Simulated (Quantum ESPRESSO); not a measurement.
# KF (Carobbiite): functionals and potentials for phonons, part 2 of 4

Wanted: the same phonon run on KF (Carobbiite) at several levels.

Quantum ESPRESSO 7.5; DFT LDA, scalar-relativistic, plane waves, PseudoDojo norm-conserving pseudopotentials.

So far. Step 2 (A probe with smearing): A gap of 5.8 eV opens on this mesh, so the crystal is taken as an insulator; the start stands at -3.6 GPa. Step 4 (Self-consistent run for the response): The cell stands at -0.011 GPa, close enough for phonons.

## 5. Zone-centre response

At q = 0 one unit cell holds all displacements; symmetry groups them into irreducible representations that are solved one by one. The response to a field gives ε∞ and the Born charges, which polar modes need.

ph.in

```
phonons
&inputph
   prefix = 'x'
   outdir = './tmp'
   fildyn = 'g.dyn'
   tr2_ph = 1.0d-18
   epsil = .true.
/
0.000000000000 0.000000000000 0.000000000000
```

Command:

```
$ OMP_NUM_THREADS=1 mpirun -n 4 ph.x -nk 4 -in ph.in > ph.out
```

Log:

```text
[banners, grids, parts of the stress and lines that vanish by symmetry left out]
[banner, memory and clock lines left out]
Program PHONON v.7.5

     ./tmp/x.save/

     IMPORTANT: XC functional enforced from input :
     Exchange-correlation= PW
                           (   1   4   0   0   0   0   0)
     Any further DFT definition will be discarded
     Please, verify this is what you really want

     G-vector sticks info

     Reading collected, re-writing distributed wavefunctions in ./tmp/

     Number and degeneracy of irreps per q-point
       N         xq(1)         xq(2)         xq(3)   N irreps
       1   0.000000000   0.000000000   0.000000000       2
        3   3

     Calculation of q =    0.0000000   0.0000000   0.0000000

     phonons

     bravais-lattice index     =            0
     lattice parameter (alat)  =       6.8928  a.u.
     unit-cell volume          =     231.5619 (a.u.)^3
     number of atoms/cell      =            2
     number of atomic types    =            2
     kinetic-energy cut-off    =      84.0000  Ry
     charge density cut-off    =     336.0000  Ry
     convergence threshold     =      1.0E-18
     beta                      =       0.7000
     number of iterations used =            4
     Exchange-correlation= PW
                           (   1   4   0   0   0   0   0)

     celldm(1)=    6.89277  celldm(2)=    0.00000  celldm(3)=    0.00000
     celldm(4)=    0.00000  celldm(5)=    0.00000  celldm(6)=    0.00000

     crystal axes: (cart. coord. in units of alat)
               a(1) = (  0.0000  0.7071  0.7071 )
               a(2) = (  0.7071  0.0000  0.7071 )
               a(3) = (  0.7071  0.7071  0.0000 )

     reciprocal axes: (cart. coord. in units 2 pi/alat)
               b(1) = ( -0.7071  0.7071  0.7071 )
               b(2) = (  0.7071 -0.7071  0.7071 )
               b(3) = (  0.7071  0.7071 -0.7071 )

     Atoms inside the unit cell:

     Cartesian axes

     site n.  atom      mass           positions (alat units)
        1  K      39.0983   tau(    1) = (    0.00000    0.00000    0.00000  )
        2  F      18.9984   tau(    2) = (    0.70711    0.70711    0.70711  )

     Computing dynamical matrix for
                    q = (   0.0000000   0.0000000   0.0000000 )

     49 Sym.Ops. (with q -> -q+G )

     G cutoff =  404.3595  (  24045 G-vectors)     FFT grid: ( 45, 45, 45)
     number of k points=    16
                       cart. coord. in units 2pi/alat
        k(    1) = (   0.0000000   0.0000000   0.0000000), wk =   0.0092593
        k(    2) = (   0.1178511   0.1178511  -0.1178511), wk =   0.0740741
        k(    3) = (   0.2357023   0.2357023  -0.2357023), wk =   0.0740741
        [... further k-points left out ...]

     PseudoPot. # 1 for K  read from file:
     ./pseudo/K.upf
     Pseudo is Norm-conserving + core correction, Zval =  9.0
     Using radial grid of 2170 points,  6 beta functions with:
                l(1) =   0
                l(2) =   0
                l(3) =   1
                l(4) =   1
                l(5) =   2
                l(6) =   2

     PseudoPot. # 2 for F  read from file:
     ./pseudo/F.upf
     Pseudo is Norm-conserving + core correction, Zval =  7.0
     Using radial grid of  824 points,  5 beta functions with:
                l(1) =   0
                l(2) =   0
                l(3) =   1
                l(4) =   1
                l(5) =   2

     Mode symmetry, O_h (m-3m)  point group:

     Electric field:
     Dielectric constant
     Born effective charges as d Force / d E

     Atomic displacements:
     There are    2 irreducible representations

     Representation     1      3 modes -  To be done

     Representation     2      3 modes -  To be done

     Alpha used in Ewald sum =   2.8000

     Electric Fields Calculation

      iter #   1   av.it.:   6.3
      thresh= 1.000E-02 alpha_mix =  0.700 |ddv_scf|^2 =  3.017E-08

      iter #   2   av.it.:  12.4
      thresh= 1.737E-05 alpha_mix =  0.700 |ddv_scf|^2 =  4.777E-09

      iter #   3   av.it.:  12.0
      thresh= 6.912E-06 alpha_mix =  0.700 |ddv_scf|^2 =  3.205E-11

      iter #   4   av.it.:  11.9
      thresh= 5.662E-07 alpha_mix =  0.700 |ddv_scf|^2 =  1.200E-12

      iter #   5   av.it.:  11.5
      thresh= 1.095E-07 alpha_mix =  0.700 |ddv_scf|^2 =  1.644E-14

      iter #   6   av.it.:  12.2
      thresh= 1.282E-08 alpha_mix =  0.700 |ddv_scf|^2 =  1.424E-16

      iter #   7   av.it.:  11.5
      thresh= 1.194E-09 alpha_mix =  0.700 |ddv_scf|^2 =  6.116E-18

      iter #   8   av.it.:  11.8
      thresh= 2.473E-10 alpha_mix =  0.700 |ddv_scf|^2 =  8.300E-21

     End of electric fields calculation

          Dielectric constant in cartesian axis

          (       2.095076500      -0.000000000      -0.000000000 )
          (      -0.000000000       2.095076500       0.000000000 )
          (      -0.000000000       0.000000000       2.095076500 )

          Effective charges (d Force / dE) in cartesian axis without acoustic sum rule applied (asr)

           atom    1  K     Mean Z*:        1.15058
      Ex  (        1.15058       -0.00000       -0.00000 )
      Ey  (       -0.00000        1.15058       -0.00000 )
      Ez  (       -0.00000       -0.00000        1.15058 )
           atom    2  F     Mean Z*:       -1.15057
      Ex  (       -1.15057       -0.00000       -0.00000 )
      Ey  (       -0.00000       -1.15057       -0.00000 )
      Ez  (       -0.00000       -0.00000       -1.15057 )

          Effective charges Sum: Mean:        0.00001
              0.00001       -0.00000       -0.00000
             -0.00000        0.00001       -0.00000
             -0.00000       -0.00000        0.00001

          Effective charges (d Force / dE) in cartesian axis with asr applied:
           atom    1  K     Mean Z*:        1.15058
      E*x (        1.15058        0.00000        0.00000 )
      E*y (        0.00000        1.15058        0.00000 )
      E*z (        0.00000        0.00000        1.15058 )
           atom    2  F     Mean Z*:       -1.15058
      E*x (       -1.15058       -0.00000       -0.00000 )
      E*y (       -0.00000       -1.15058       -0.00000 )
      E*z (       -0.00000       -0.00000       -1.15058 )

     Representation #   1 modes #   1   2   3

     Self-consistent Calculation

      iter #   1   av.it.:   7.0
      thresh= 1.000E-02 alpha_mix =  0.700 |ddv_scf|^2 =  7.088E-07

      iter #   2   av.it.:  12.2
      thresh= 8.419E-05 alpha_mix =  0.700 |ddv_scf|^2 =  7.155E-09

      iter #   3   av.it.:  12.5
      thresh= 8.459E-06 alpha_mix =  0.700 |ddv_scf|^2 =  5.811E-10

      iter #   4   av.it.:  12.3
      thresh= 2.411E-06 alpha_mix =  0.700 |ddv_scf|^2 =  5.971E-12

      iter #   5   av.it.:  12.4
      thresh= 2.444E-07 alpha_mix =  0.700 |ddv_scf|^2 =  1.279E-13

      iter #   6   av.it.:  12.2
      thresh= 3.576E-08 alpha_mix =  0.700 |ddv_scf|^2 =  3.884E-16

      iter #   7   av.it.:  12.0
      thresh= 1.971E-09 alpha_mix =  0.700 |ddv_scf|^2 =  2.018E-17

      iter #   8   av.it.:  12.0
      thresh= 4.493E-10 alpha_mix =  0.700 |ddv_scf|^2 =  4.956E-20

     End of self-consistent calculation

     Convergence has been achieved

     Representation #   2 modes #   4   5   6

     Self-consistent Calculation

      iter #   1   av.it.:   6.9
      thresh= 1.000E-02 alpha_mix =  0.700 |ddv_scf|^2 =  5.940E-07

      iter #   2   av.it.:  12.4
      thresh= 7.707E-05 alpha_mix =  0.700 |ddv_scf|^2 =  7.181E-08

      iter #   3   av.it.:  12.2
      thresh= 2.680E-05 alpha_mix =  0.700 |ddv_scf|^2 =  7.788E-10

      iter #   4   av.it.:  11.9
      thresh= 2.791E-06 alpha_mix =  0.700 |ddv_scf|^2 =  1.060E-12

      iter #   5   av.it.:  12.5
      thresh= 1.029E-07 alpha_mix =  0.700 |ddv_scf|^2 =  2.067E-14

      iter #   6   av.it.:  12.2
      thresh= 1.438E-08 alpha_mix =  0.700 |ddv_scf|^2 =  1.174E-16

      iter #   7   av.it.:  12.9
      thresh= 1.084E-09 alpha_mix =  0.700 |ddv_scf|^2 =  7.901E-19

     End of self-consistent calculation

     Convergence has been achieved

     Number of q in the star =    1
     List of q in the star:
          1   0.000000000   0.000000000   0.000000000

          Dielectric constant in cartesian axis

          (       2.095076500      -0.000000000      -0.000000000 )
          (      -0.000000000       2.095076500       0.000000000 )
          (      -0.000000000       0.000000000       2.095076500 )

          Effective charges (d Force / dE) in cartesian axis without acoustic sum rule applied (asr)

           atom    1  K     Mean Z*:        1.15058
      Ex  (        1.15058       -0.00000       -0.00000 )
      Ey  (       -0.00000        1.15058       -0.00000 )
      Ez  (       -0.00000       -0.00000        1.15058 )
           atom    2  F     Mean Z*:       -1.15057
      Ex  (       -1.15057       -0.00000       -0.00000 )
      Ey  (       -0.00000       -1.15057       -0.00000 )
      Ez  (       -0.00000       -0.00000       -1.15057 )

          Effective charges Sum: Mean:        0.00001
              0.00001       -0.00000       -0.00000
             -0.00000        0.00001       -0.00000
             -0.00000       -0.00000        0.00001

          Effective charges (d Force / dE) in cartesian axis with asr applied:
           atom    1  K     Mean Z*:        1.15058
      E*x (        1.15058        0.00000        0.00000 )
      E*y (        0.00000        1.15058        0.00000 )
      E*z (        0.00000        0.00000        1.15058 )
           atom    2  F     Mean Z*:       -1.15058
      E*x (       -1.15058       -0.00000       -0.00000 )
      E*y (       -0.00000       -1.15058       -0.00000 )
      E*z (       -0.00000       -0.00000       -1.15058 )

     Diagonalizing the dynamical matrix

     q = (    0.000000000   0.000000000   0.000000000 )

 **************************************************************************
     freq (    1) =      -0.104523 [THz] =      -3.486508 [cm-1]
     freq (    2) =      -0.104523 [THz] =      -3.486508 [cm-1]
     freq (    3) =      -0.104523 [THz] =      -3.486508 [cm-1]
     freq (    4) =       6.323946 [THz] =     210.944146 [cm-1]
     freq (    5) =       6.323946 [THz] =     210.944146 [cm-1]
     freq (    6) =       6.323946 [THz] =     210.944146 [cm-1]
 **************************************************************************

     Mode symmetry, O_h (m-3m)  point group:

     freq (   1-   3) =         -3.5  [cm-1]   --> T_1u G_15  G_4- I
     freq (   4-   6) =        210.9  [cm-1]   --> T_1u G_15  G_4- I
```

Elapsed: 3 min, on 4 MPI ranks of Intel Xeon at 2.50GHz (Skylake/Cascade Lake), shared host; 12 min of CPU time.

Read from the output:

```
miss of the charge sum rule                                       : 1.00e-5 e
largest acoustic frequency at the zone centre before the sum rule : -3.49 cm⁻¹
highest optical zone-centre mode (no LO-TO term)                  : 210.9 cm⁻¹
lowest optical zone-centre mode                                   : 210.9 cm⁻¹
mean high-frequency dielectric constant                           : 2.095
largest Born charge in size (third of the trace)                  : 1.151 e
```

Born charge (rows field, columns displacement), before the sum rule (e), principal values of the symmetric part by kind of site:

```tsv
atom	atoms with these values	low	middle	high	mean
K1	1	1.15	1.15	1.15	1.15
F2	1	-1.15	-1.15	-1.15	-1.15
```

In full for F2:

```
-1.15  0.00  0.00
 0.00 -1.15  0.00
 0.00  0.00 -1.15
```

High-frequency dielectric tensor:

```
2.10 0.00 0.00
0.00 2.10 0.00
0.00 0.00 2.10
```

The acoustic modes at Γ come out as far as 3.5 cm⁻¹ from zero, where they should vanish, a small numerical error; the Born charges miss their sum rule by 1.0e-5 e, which is good.

## 6. Zone-centre analysis

A rigid shift of the crystal must cost nothing, but grids and finite bases break this; the acoustic sum rule is imposed before the matrix is diagonalised again. With Born charges the intensities follow, and the static dielectric tensor.

dynmat.in

```
&input
   fildyn = 'g.dyn'
   asr = 'simple'
   fileig = 'dynmat.eig'
   lperm = .true.
/
```

Command:

```
$ dynmat.x -in dynmat.in > dynmat.out
```

Log:

```text
[banner, memory and clock lines left out]
Program DYNMAT v.7.5

     Reading Dynamical Matrix from file g.dyn
     ...Force constants read
     ...epsilon and Z* read
     A direction for q was not specified:TO-LO splitting will be absent

     Polarizability (A^3 units)
     multiply by 0.732587 for Clausius-Mossotti correction
         2.990234   -0.000000   -0.000000
        -0.000000    2.990234    0.000000
        -0.000000    0.000000    2.990234

     IR activities are in (D/A)^2/amu units

# mode   [cm-1]    [THz]      IR
    1      0.00    0.0000    0.0000
    2      0.00    0.0000    0.0000
    3      0.00    0.0000    0.0000
    4    210.97    6.3248    2.3888
    5    210.97    6.3248    2.3888
    6    210.97    6.3248    2.3888

Electronic dielectric permittivity tensor (relative, adimensional)
         2.095077   -0.000000   -0.000000
        -0.000000    2.095077    0.000000
        -0.000000    0.000000    2.095077

 ... with zone-center polar mode contributions
         5.430908   -0.000000   -0.000000
        -0.000000    5.430908   -0.000000
        -0.000000   -0.000000    5.430908
```

The job ended after 0.72 s (1 thread).

This step gave:

| Property | Result |
| --- | --- |
| highest optical zone-centre mode (no LO-TO term) | 211.0 cm⁻¹ |
| lowest optical zone-centre mode | 211.0 cm⁻¹ |
| mean static dielectric constant | 5.431 |

Unit eigenvectors of the mass-weighted matrix after the sum rule; no LO-TO term. The modes at Γ (shares of kinetic energy by element, %):

```tsv
mode	frequency (cm⁻¹)	symmetry	K %	F %
1	0.0	acoustic	67	33
2	0.0	acoustic	67	33
3	0.0	acoustic	67	33
4	211.0	T1u	33	67
5	211.0	T1u	33	67
6	211.0	T1u	33	67
```

Displacements in mode 6 (211.0 cm⁻¹), the largest set to 1:
```
K1   0.00  0.00 -0.49
F2   0.00  0.00  1.00
```

Degenerate modes summed, no LO-TO term. Lines of the infrared spectrum (strongest = 100):

```tsv
position (cm⁻¹)	lines merged	label	IR intensity, relative
211	3	T1u	100
```

Static dielectric tensor (ions relaxed, fixed cell):

```
5.43 0.00 0.00
0.00 5.43 0.00
0.00 0.00 5.43
```

The rule moves no optical mode by more than 0.1 cm⁻¹.

## 7. The LO-TO splitting (1 0 0)

A longitudinal polar mode sets up a macroscopic field that stiffens it; the term hangs on the direction from which q goes to zero.

dynmat.in

```
&input
   fildyn = 'g.dyn'
   asr = 'simple'
   fileig = 'dynmat.eig'
   q(1) = 1.0
   q(2) = 0.0
   q(3) = 0.0
/
```

Command:

```
$ dynmat.x -in dynmat.in > dynmat.out
```

Log:

```text
[banner, memory and clock lines left out]
Program DYNMAT v.7.5

     Reading Dynamical Matrix from file g.dyn
     ...Force constants read
     ...epsilon and Z* read

     Polarizability (A^3 units)
     multiply by 0.732587 for Clausius-Mossotti correction
         2.990234   -0.000000   -0.000000
        -0.000000    2.990234    0.000000
        -0.000000    0.000000    2.990234

     IR activities are in (D/A)^2/amu units

# mode   [cm-1]    [THz]      IR
    1     -0.00   -0.0000    0.0000
    2     -0.00   -0.0000    0.0000
    3      0.00    0.0000    0.0000
    4    210.97    6.3248    2.3888
    5    210.97    6.3248    2.3888
    6    339.68   10.1832    2.3888
```

The job ended after 0.68 s (1 thread).

Numbers from this step:

- highest mode moved by the LO-TO term: 339.7 cm⁻¹

Zone-centre frequencies as printed; negative means imaginary. Modes:

```tsv
mode	frequency (cm⁻¹)
1	0
2	0
3	0
4	211
5	211
6	339.7
```

The field moves one mode, from 211 to 340 cm⁻¹; the others stay.

## 8. Relaxing the cell and atoms, PBE, PseudoDojo NC

Each level has its own equilibrium cell, and frequencies belong to that cell.

The potential files change with the level, under the same file names as before.

This step: DFT PBE, scalar-relativistic, plane waves, PseudoDojo norm-conserving pseudopotentials (Quantum ESPRESSO 7.5).

relax.in

```
&control
   calculation = 'vc-relax'
   prefix = 'x'
   outdir = './tmp'
   pseudo_dir = './pseudo'
   tprnfor = .true.
   tstress = .true.
   forc_conv_thr = 2.0d-05
   etot_conv_thr = 1.0d-07
   nstep = 40
/
&system
   ibrav = 0
   nat = 2
   ntyp = 2
   ecutwfc = 101
   occupations = 'fixed'
   nbnd = 10
/
&electrons
   conv_thr = 1.0d-11
   mixing_beta = 0.7
   electron_maxstep = 100
/
&ions
/
&cell
   press_conv_thr = 0.2
/
ATOMIC_SPECIES
 K      39.0983  K.upf
 F      18.9984  F.upf
CELL_PARAMETERS angstrom
     0.000000000    2.579171344    2.579171344
     2.579171344    0.000000000    2.579171344
     2.579171344    2.579171344    0.000000000
ATOMIC_POSITIONS crystal
 K      0.000000000   0.000000000   0.000000000
 F      0.500000000   0.500000000   0.500000000
K_POINTS automatic
 6 6 6 0 0 0
```

Command:

```
$ OMP_NUM_THREADS=1 mpirun -n 4 pw.x -nk 4 -in relax.in > relax.out
```

Log:

```text
[banners, grids, parts of the stress and lines that vanish by symmetry left out]
[banner, memory and clock lines left out]
Program PWSCF v.7.5

[...]
kinetic-energy cutoff     =     101.0000  Ry
     charge density cutoff     =     404.0000  Ry
     scf convergence threshold =      1.0E-11
[...]
energy convergence thresh.=      1.0E-07
     force convergence thresh. =      2.0E-05
     press convergence thresh. =      2.0E-01
     Exchange-correlation= PBE
                           (   1   4   3   4   0   0   0)
[...]
48 Sym. Ops., with inversion, found
[...]
number of k points=    16
[...]
End of self-consistent calculation
[...]
highest occupied, lowest unoccupied level (ev):     2.3347    9.1297
!    total energy              =    -109.64297849 Ry
[...]
convergence has been achieved in  11 iterations
[...]
kinetic-energy cutoff     =     101.0000  Ry
     charge density cutoff     =     404.0000  Ry
     scf convergence threshold =      1.0E-13
[...]
press convergence thresh. =      2.0E-01
     Exchange-correlation= PBE
                           (   1   4   3   4   0   0   0)
[...]
48 Sym. Ops., with inversion, found
[...]
number of k points=    16
[...]
End of self-consistent calculation
[...]
highest occupied, lowest unoccupied level (ev):     1.2640    7.2545
!    total energy              =    -109.64949760 Ry
[...]
convergence has been achieved in  13 iterations
[...]
atom    1 type  1   force =     0.00000000   -0.00000000    0.00000000
     atom    2 type  2   force =     0.00000000   -0.00000000    0.00000000
     Total force =     0.000000     Total SCF correction =     0.000000
[...]
total   stress  (Ry/bohr**3)                   (kbar)     P=        0.01
[...]
XML data file, charge density, pseudopotentials, collected wavefunctions
```

Elapsed: 82 s, on 4 MPI ranks; 5.4 min of CPU time.

Step by step:

```tsv
step	energy less that of the first step (eV)	largest force (eV/Å)	pressure (GPa)	volume (Å³)
1	0.0000	0.0000	6.06	34.31
2	-0.0349	0.0000	4.44	35.38
3	-0.0623	0.0000	2.91	36.59
4	-0.0845	0.0000	1.02	38.44
5	-0.0884	0.0000	0.14	39.53
6	-0.0885	0.0000	0.01	39.70
7	-0.0885	0.0000	0.00	39.71
8	-0.0887	0.0000	0.00	39.71
```

```tsv
conventional cell, symmetrised	before	after	change
a (Å)	5.158	5.416	+5.0 %
b (Å)	5.158	5.416	+5.0 %
c (Å)	5.158	5.416	+5.0 %
volume (Å³/atom)	17.16	19.86	+15.7 %
```

Final coordinates:

```
K F
1.0
     0.00000    2.70789    2.70789
     2.70789    0.00000    2.70789
     2.70789    2.70789    0.00000
K F
1 1
Direct
  0.00000 0.00000 0.00000
  0.50000 0.50000 0.50000
```

Numbers from this step:

- volume per atom: 19.86 Å³
- pressure: 0.001 GPa
- gap on the k-mesh: 5.990 eV

The volume changes by +15.7 % from the cell with which this run began.

[end of part 2 of 4]

[Host names and launcher messages were left out of these logs when they were recorded.]

[Logs are printed without paths, hosts, clocks, repeated set-up lines and the standing remarks that a program may print on its own settings, such as how far it seeks lower states.]

[Hosts, paths, dates, database ids (printed as entryN), source tags and the programs' standing remarks are cut or masked in the printed files.]
